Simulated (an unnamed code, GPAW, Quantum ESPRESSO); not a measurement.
# Simulated XPS, UPS and emission spectra of ZnAu, part 7 of 9

Aim: the valence spectrum of ZnAu from He I to hard X-rays, and which orbitals make each feature.

unnamed code, Quantum ESPRESSO 7.5 and GPAW 26.7.0; DFT, PBEsol, plane-wave PAW, default files, scalar-relativistic (the session's first sound run).

So far. Step 6 (Quantum ESPRESSO: self-consistent run): The run ends at a pressure of -2.58 GPa. Step 9 (Quantum ESPRESSO: bands): Of the bands kept, 2 cross the Fermi level on this path.

## (10) GPAW, plane waves

This step: DFT, PBEsol, PAW datasets of GPAW, plane waves, scalar-relativistic (GPAW 26.7.0).

GPAW, with its own PAW datasets and plane waves, is a further check on the main run's cell.

The input, run.py:

```python
import json
import numpy as np
from ase import Atoms
from ase.parallel import paropen
from gpaw import GPAW, PW, FermiDirac, Mixer, MixerDif, setup_paths

setup_paths.insert(0, '.')
atoms = Atoms(['Au', 'Zn'],
              cell=[[3.147, 0.0, 0.0], [0.0, 3.147, 0.0], [0.0, 0.0, 3.147]],
              scaled_positions=[[0.0, 0.0, 0.0], [0.5, 0.5, 0.5]],
              pbc=(True, True, True))
params = dict(mode=PW(420),
              xc='PBEsol',
              kpts={'size': (12, 12, 12), 'gamma': True},
              occupations=FermiDirac(0.05),
              nbands=-8,
              maxiter=200,
              txt='gs.txt')
atoms.calc = calc = GPAW(**params)
atoms.get_potential_energy()
ef = calc.get_fermi_level()
nk, ns = len(calc.get_ibz_k_points()), calc.get_number_of_spins()
out = dict(free=atoms.get_potential_energy(force_consistent=True), ef=ef, nel=calc.get_number_of_electrons(), cell=atoms.cell[:], frac=atoms.get_scaled_positions(wrap=False),
           eig=[[calc.get_eigenvalues(k, s) for k in range(nk)] for s in range(ns)], forces=atoms.get_forces(apply_constraint=False))
dense = calc.fixed_density(kpts={'size': (18, 18, 18), 'gamma': True}, txt='dos.txt')
out['eig_dense'] = [[dense.get_eigenvalues(k, s) for k in range(len(dense.get_ibz_k_points()))] for s in range(ns)]
dos = dense.dos(shift_fermi_level=False)
e = ef + np.arange(-30, 12, 0.05)
out['e'], out['dos'] = e - ef, dos.raw_dos(e, width=0.1)
kpts = [[0.0, 0.0, 0.0], [0.0, 0.033333, 0.0], [0.0, 0.066667, 0.0], [0.0, 0.1, 0.0], ..., [0.5, 0.5, 0.0]]  # list cut here
bands = calc.fixed_density(kpts=kpts, symmetry='off', txt='bands.txt', convergence={'bands': -2})
out['band_e'] = [[bands.get_eigenvalues(k, s) for k in range(len(kpts))] for s in range(ns)]
with paropen('out.json', 'w') as f:
    json.dump(out, f, default=lambda a: a.tolist())
```

Run with:

```
$ gpaw-setup -f PBEsol Au > setup.log
$ gpaw-setup -f PBEsol Zn > setup.log
$ OMP_NUM_THREADS=1 mpirun -n 4 gpaw python run.py > run.log
```

Numbers of over 12 decimals in the logs are rounded to 6 here.

The log of the run:

```text
__  _  _
 | _ |_)|_||  |
 |__||  | ||/\| - 26.7.0

units:  Angstrom and eV
cores:  4
OpenMP: True

Versions:

Paths:

Git-hashes:

OMP_NUM_THREADS: 1

Environment variables:
  GPAW_CPUPY:          False
  GPAW_DEBUG:          False
  GPAW_MPI_BACKEND:    cgpaw
  GPAW_MPI_OPTIONS:    None
  GPAW_NO_C_EXTENSION: False
  GPAW_NO_GPU_MPI:     False
  GPAW_TRACE:          False
  GPAW_USE_GPUS:       False

Input parameters:
  mode=PW(ecut=420.0),
  kpts=MonkhorstPack(size=(12, 12, 12), gamma=True),
  maxiter=200,
  nbands=-8,
  occupations=Occupations(name='fermi-dirac', width=0.05, fixmagmom=False),
  xc=XC(name='PBEsol')

Diagonalizing LCAO Hamiltonian
Converting LCAO to pw mode
   .-------.
  /|       |
 * |       |
 | |  Zn   |
 | .-------.
 |/       /
 Au------*

Atoms  # Å, Bohr magnetons
|   | symbol |        x |        y |        z |    initial magnetic moments |
|---|--------|----------|----------|----------|-----------------------------|
| 0 |     Au | 0.000000 | 0.000000 | 0.000000 | ( 0.0000,  0.0000,  0.0000) |
| 1 |     Zn | 1.573500 | 1.573500 | 1.573500 | ( 0.0000,  0.0000,  0.0000) |

Unit cell  # Å
| periodic |        x |        y |        z |  lengths |    angles |
|----------|----------|----------|----------|----------|-----------|
|      yes | 3.147000 | 0.000000 | 0.000000 | 3.147000 | 90.000000 |
|      yes | 0.000000 | 3.147000 | 0.000000 | 3.147000 | 90.000000 |
|      yes | 0.000000 | 0.000000 | 3.147000 | 3.147000 | 90.000000 |

Number of symmetries: 48
Symmetry operations  # r_c * U_cc + t_c -> r_c
|    | kind |            matrix            |
|----|------|------------------------------|
|  0 |  E   |  1, 0, 0,  0, 1, 0,  0, 0, 1 |
|  1 |  σ   |  1, 0, 0,  0, 1, 0,  0, 0,-1 |
|  2 |  σ   |  1, 0, 0,  0, 0, 1,  0, 1, 0 |
|  3 |  C4  |  1, 0, 0,  0, 0, 1,  0,-1, 0 |
|  4 |  C4  |  1, 0, 0,  0, 0,-1,  0, 1, 0 |
|  5 |  σ   |  1, 0, 0,  0, 0,-1,  0,-1, 0 |
|  6 |  σ   |  1, 0, 0,  0,-1, 0,  0, 0, 1 |
|  7 |  C2  |  1, 0, 0,  0,-1, 0,  0, 0,-1 |
|  8 |  σ   |  0, 1, 0,  1, 0, 0,  0, 0, 1 |
|  9 |  C2  |  0, 1, 0,  1, 0, 0,  0, 0,-1 |
| 10 |  C3  |  0, 1, 0,  0, 0, 1,  1, 0, 0 |
| 11 |  S6  |  0, 1, 0,  0, 0, 1, -1, 0, 0 |
| 12 |  S6  |  0, 1, 0,  0, 0,-1,  1, 0, 0 |
| 13 |  C3  |  0, 1, 0,  0, 0,-1, -1, 0, 0 |
| 14 |  C4  |  0, 1, 0, -1, 0, 0,  0, 0, 1 |
| 15 |  S4  |  0, 1, 0, -1, 0, 0,  0, 0,-1 |
| 16 |  C3  |  0, 0, 1,  1, 0, 0,  0, 1, 0 |
| 17 |  S6  |  0, 0, 1,  1, 0, 0,  0,-1, 0 |
| 18 |  σ   |  0, 0, 1,  0, 1, 0,  1, 0, 0 |
| 19 |  C4  |  0, 0, 1,  0, 1, 0, -1, 0, 0 |
| 20 |  C2  |  0, 0, 1,  0,-1, 0,  1, 0, 0 |
| 21 |  S4  |  0, 0, 1,  0,-1, 0, -1, 0, 0 |
| 22 |  S6  |  0, 0, 1, -1, 0, 0,  0, 1, 0 |
| 23 |  C3  |  0, 0, 1, -1, 0, 0,  0,-1, 0 |
| 24 |  S6  |  0, 0,-1,  1, 0, 0,  0, 1, 0 |
| 25 |  C3  |  0, 0,-1,  1, 0, 0,  0,-1, 0 |
| 26 |  C4  |  0, 0,-1,  0, 1, 0,  1, 0, 0 |
| 27 |  σ   |  0, 0,-1,  0, 1, 0, -1, 0, 0 |
| 28 |  S4  |  0, 0,-1,  0,-1, 0,  1, 0, 0 |
| 29 |  C2  |  0, 0,-1,  0,-1, 0, -1, 0, 0 |
| 30 |  C3  |  0, 0,-1, -1, 0, 0,  0, 1, 0 |
| 31 |  S6  |  0, 0,-1, -1, 0, 0,  0,-1, 0 |
| 32 |  C4  |  0,-1, 0,  1, 0, 0,  0, 0, 1 |
| 33 |  S4  |  0,-1, 0,  1, 0, 0,  0, 0,-1 |
| 34 |  S6  |  0,-1, 0,  0, 0, 1,  1, 0, 0 |
| 35 |  C3  |  0,-1, 0,  0, 0, 1, -1, 0, 0 |
| 36 |  C3  |  0,-1, 0,  0, 0,-1,  1, 0, 0 |
| 37 |  S6  |  0,-1, 0,  0, 0,-1, -1, 0, 0 |
| 38 |  σ   |  0,-1, 0, -1, 0, 0,  0, 0, 1 |
| 39 |  C2  |  0,-1, 0, -1, 0, 0,  0, 0,-1 |
| 40 |  σ   | -1, 0, 0,  0, 1, 0,  0, 0, 1 |
| 41 |  C2  | -1, 0, 0,  0, 1, 0,  0, 0,-1 |
| 42 |  C2  | -1, 0, 0,  0, 0, 1,  0, 1, 0 |
| 43 |  S4  | -1, 0, 0,  0, 0, 1,  0,-1, 0 |
| 44 |  S4  | -1, 0, 0,  0, 0,-1,  0, 1, 0 |
| 45 |  C2  | -1, 0, 0,  0, 0,-1,  0,-1, 0 |
| 46 |  C2  | -1, 0, 0,  0,-1, 0,  0, 0, 1 |
| 47 |  i   | -1, 0, 0,  0,-1, 0,  0, 0,-1 |

BZ-sampling:
  Number of BZ points: 1728
  Number of IBZ points: 84

  Monkhorst-Pack size: [12, 12, 12]
  Monkhorst-Pack shift: [0.041667, 0.041667, 0.041667]

K-points  # in reciprocal-cell coordinates
|     |                                coordinates |     weight |
|-----|--------------------------------------------|------------|
|   0 | ( -0.00000000,  -0.00000000,  -0.00000000) | 0.00057870 |
|   1 | (  0.08333333,  -0.00000000,  -0.00000000) | 0.00347222 |
|   2 | (  0.08333333,   0.08333333,  -0.00000000) | 0.00694444 |
|   3 | (  0.08333333,   0.08333333,   0.08333333) | 0.00462963 |
|   4 | (  0.16666667,  -0.00000000,  -0.00000000) | 0.00347222 |
|   5 | (  0.16666667,   0.08333333,  -0.00000000) | 0.01388889 |
|   6 | (  0.16666667,   0.08333333,   0.08333333) | 0.01388889 |
|   7 | (  0.16666667,   0.16666667,  -0.00000000) | 0.00694444 |
|   8 | (  0.16666667,   0.16666667,   0.08333333) | 0.01388889 |
|   9 | (  0.16666667,   0.16666667,   0.16666667) | 0.00462963 |
| ... |                                            |            |
|  83 | (  0.50000000,   0.50000000,   0.50000000) | 0.00057870 |

Plane wave coefficients: 627
Cutoff: 420.0 eV

Spin-components: 1 (collinear spins)
Bands:           19
Projectors:      12
Spin-degeneracy: 2
Datatype:        complex128

  Storage: CPU
  Wave functions: 15_806_784 bytes (3_951_696 per core)
  Projectors: 19_134_528 bytes (4_783_632 per core)

Parallelization:
  kpt:    4
  domain: 1
  band:   1

Density:
  Valence electrons: 23.0
  Components: 1
  Grid points: [15 15 15]
  Charge: 0.0  # |e|

Potential:
  Grid points: [15 15 15]

species:
  Au:
    name:    Gold
    Z:       79.0
    valence: 11
    core:    68
    charge:  0.0  # [|e|]
    compensation charges:
      type: gauss
      rc: 0.42  # [Å]
      lmax: 2
    cutoffs:
      filter: 2.33  # [Å]
      core: 2.81  # [Å]
    projectors
    | kind |    occ | energy [eV] | rcut [Å] |
    |------|--------|-------------|----------|
    |   6s |  1.000 |      -5.766 |    1.323 |
    |   6p |  0.000 |      -0.708 |    1.323 |
    |   5d | 10.000 |      -6.915 |    1.323 |
    |    s |        |      21.446 |    1.323 |
    |    p |        |      26.504 |    1.323 |
    |    d |        |      20.296 |    1.323 |

    Using partial waves for Au as LCAO basis

  Zn:
    name:    Zinc
    Z:       30.0
    valence: 12
    core:    18
    charge:  0.0  # [|e|]
    compensation charges:
      type: gauss
      rc: 0.37  # [Å]
      lmax: 2
    cutoffs:
      filter: 2.14  # [Å]
      core: 2.28  # [Å]
    projectors
    | kind |    occ | energy [eV] | rcut [Å] |
    |------|--------|-------------|----------|
    |   4s |  2.000 |      -5.996 |    1.286 |
    |   4p |  0.000 |      -1.076 |    1.270 |
    |   3d | 10.000 |     -10.170 |    1.180 |
    |    s |        |      21.215 |    1.286 |
    |    p |        |      26.135 |    1.270 |
    |    d |        |      17.041 |    1.180 |

    Using partial waves for Zn as LCAO basis

Reference energy: -565278.401332  # eV

eigensolver:
  PPCG
  Converge bands: occupied
  niter=2

density mixing:
  MSR1-Mixer
  Pratt-step length: 0.05
  Maximum mixing coefficient: 0.75
  Old densities: 10
  SVD Regularization: 0.005
  Good broyden scale: 1.0
  Trust region scale: 1.0
  Backstep threshold: 4.0
  History deletion threshold: 6.0
  Fourier metric: weight=20.0, sigma=0.015

occupation numbers:
  Fermi-Dirac:
    width: 0.0500  # eV

poisson solver:
  ecut: 3360.0  # eV

xc functional:
  name: PBEsol with 2 nearest neighbor stencil

convergence criteria:
- Maximum [total energy] change in last 3 cyles: 0.0005 eV / valence electron
- Maximum integral of absolute [dens]ity change: 0.0001 electrons / valence electron
- Maximum integral of absolute [eigenst]ate change: 4e-08 eV^2 / valence electron
maximum number of iterations: 200

SCF iterations
|iter     |      energy | eigst |  dens |
|---------|-------------|-------|-------|
|iter:   1|   -6.465937 | +0.07 |       |
|iter:   2|   -6.337297 | -2.32 | -1.16 |
|iter:   3|   -5.929703 | -1.66 | -1.21 |
|iter:   4|   -5.921851 | -3.68 | -1.86 |
|iter:   5|   -5.920759c| -3.66 | -2.23 |
|iter:   6|   -5.920690c| -5.02 | -3.03 |
|iter:   7|   -5.920708c| -5.79 | -3.35 |
|iter:   8|   -5.920710c| -6.86 | -4.07c|
|iter:   9|   -5.920710c| -7.70c| -4.92c|

Converged in 9 steps
Energy contributions relative to reference atoms: (reference = -565278.401332)

Energy contributions:
  Kinetic:         -11.813215
  Coulomb:          11.704857
  Zero:              0.114799
  External:          0.000000
  Xc:               -5.925426
  Entropy:          -0.003450
  Spinorbit:         0.000000
  ----------------------------
  Free energy:      -5.922435
  Extrapolated:     -5.920710

dipole moment: (-10.892085, -10.892085, -10.892085)  # |e|*Ang

Fermi level: 8.960
Eigenvalues  # (at kpt = [-0.000, -0.000, -0.000])
| band index |      eig [eV] | occ [0-2] |
|------------|---------------|-----------|
|          0 |        -1.728 |     2.000 |
|        ... |               |           |
|          3 |         1.548 |     2.000 |
|          4 |         1.548 |     2.000 |
|          5 |         1.548 |     2.000 |
|          6 |         3.496 |     2.000 |
|          7 |         3.496 |     2.000 |
|          8 |         5.188 |     2.000 |
|          9 |         5.188 |     2.000 |
|         10 |         5.188 |     2.000 |
|         11 |        13.950 |     0.000 |
|         12 |        13.950 |     0.000 |
|         13 |        13.950 |     0.000 |
|         14 |        17.794 |     0.000 |
|         15 |        20.980 |     0.000 |
|         16 |        20.980 |     0.000 |
|         17 |        28.070 |     0.000 |
|         18 |        28.083 |     0.000 |

No gap
No difference between direct/indirect transitions

Forces  # eV/Ang
|       x |       y |       z |
|---------|---------|---------|
| 0.00000 | 0.00000 | 0.00000 |  # Au   0
| 0.00000 | 0.00000 | 0.00000 |  # Zn   1

  Forces:  0.031  #

Max RSS: 214.781  # MiB
```

This step gave:

| Quantity | Value |
| --- | --- |
| free energy | -5.922 eV |
| Fermi energy | 8.960 eV |
| DOS at the Fermi level | 0.365 states/eV/cell |

The electronic bands at the labelled points (eV, zero at the Fermi level; # counts the bands kept):

| point | #8 | #9 | #10 | #11 | #12 | #13 | #14 | #15 |
| --- | --- | --- | --- | --- | --- | --- | --- | --- |
| Γ | -5.46 | -3.77 | -3.77 | -3.77 | 4.99 | 4.99 | 4.99 | 8.83 |
| 0.47 of the way | -5.25 | -4.35 | -4.35 | -3.84 | 0.81 | 6.65 | 6.65 | 10.26 |
| X | -5.50 | -4.96 | -4.96 | -3.94 | -2.42 | 10.65 | 11.13 | 11.13 |
| 0.47 of the way | -5.26 | -4.55 | -4.02 | -3.56 | -2.32 | 5.53 | 5.73 | 10.91 |
| M | -4.11 | -4.11 | -3.20 | -2.07 | -2.07 | 0.81 | 2.46 | 10.58 |
| 0.53 of the way | -5.07 | -4.85 | -4.45 | -3.95 | 1.90 | 2.29 | 7.95 | 10.24 |
| Γ | -5.46 | -3.77 | -3.77 | -3.77 | 4.99 | 4.99 | 4.99 | 8.83 |
| 0.53 of the way | -5.20 | -4.47 | -4.47 | -4.00 | 2.69 | 3.27 | 3.27 | 9.03 |
| R | -6.48 | -3.15 | -3.15 | 1.45 | 3.56 | 3.68 | 3.68 | 3.68 |
| 0.53 of the way | -5.45 | -4.79 | -4.06 | -1.87 | -1.86 | 5.24 | 6.03 | 6.99 |
| X | -5.50 | -4.96 | -4.96 | -3.94 | -2.42 | 10.65 | 11.13 | 11.13 |
| jump to R | -6.48 | -3.15 | -3.15 | 1.45 | 3.56 | 3.68 | 3.68 | 3.68 |
| 0.47 of the way | -5.72 | -4.19 | -3.17 | 0.70 | 0.70 | 1.24 | 2.01 | 7.28 |
| M | -4.11 | -4.11 | -3.20 | -2.07 | -2.07 | 0.81 | 2.46 | 10.58 |

The DOS has structure finer than the step of the table below, so its rows give means over 0.5 eV, whole bins alone (the curve runs from -11.8 to 5.5 eV). Peaks (eV: height): -7.70: 14.3, -6.40: 3.18, -5.50: 5.50, -4.00: 6.29.

Table of DOS by E, zero at the Fermi level; means over each step:

E (eV), DOS (states/eV/cell) and a bar:
```
    -11.0        0.0 
    -10.5        0.1 
    -10.0        0.2 
     -9.5        0.2 #
     -9.0        0.3 #
     -8.5        0.9 ##
     -8.0        6.3 ################
     -7.5       11.8 ##############################
     -7.0        2.3 ######
     -6.5        1.9 #####
     -6.0        1.3 ###
     -5.5        4.4 ###########
     -5.0        3.3 ########
     -4.5        3.8 ##########
     -4.0        4.3 ###########
     -3.5        1.3 ###
     -3.0        0.5 #
     -2.5        0.4 #
     -2.0        0.7 ##
     -1.5        0.6 ##
     -1.0        0.6 #
     -0.5        0.5 #
      0.0        0.5 #
      0.5        0.4 #
      1.0        0.4 #
      1.5        0.5 #
      2.0        0.7 ##
      2.5        0.8 ##
      3.0        0.8 ##
      3.5        0.7 ##
      4.0        0.7 ##
      4.5        0.7 ##
      5.0        0.7 ##
```

(Continued in part 8 of 9.)

[Logs are printed without paths, hosts, clocks, repeated set-up lines and the standing remarks that a program may print on its own settings, such as how far it seeks lower states.]

[Hosts, paths, dates, database ids (printed as entryN), source tags and the programs' standing remarks are cut or masked in the printed files.]

[Maps of the electrostatic potential energy from the unnamed code leave out the sawtooth potential of an applied field or a dipole correction, so their vacuum need not be flat; work functions include it.]

[Peak lists hold at most the 14 tallest peaks of each spectrum; further lines can be left out.]
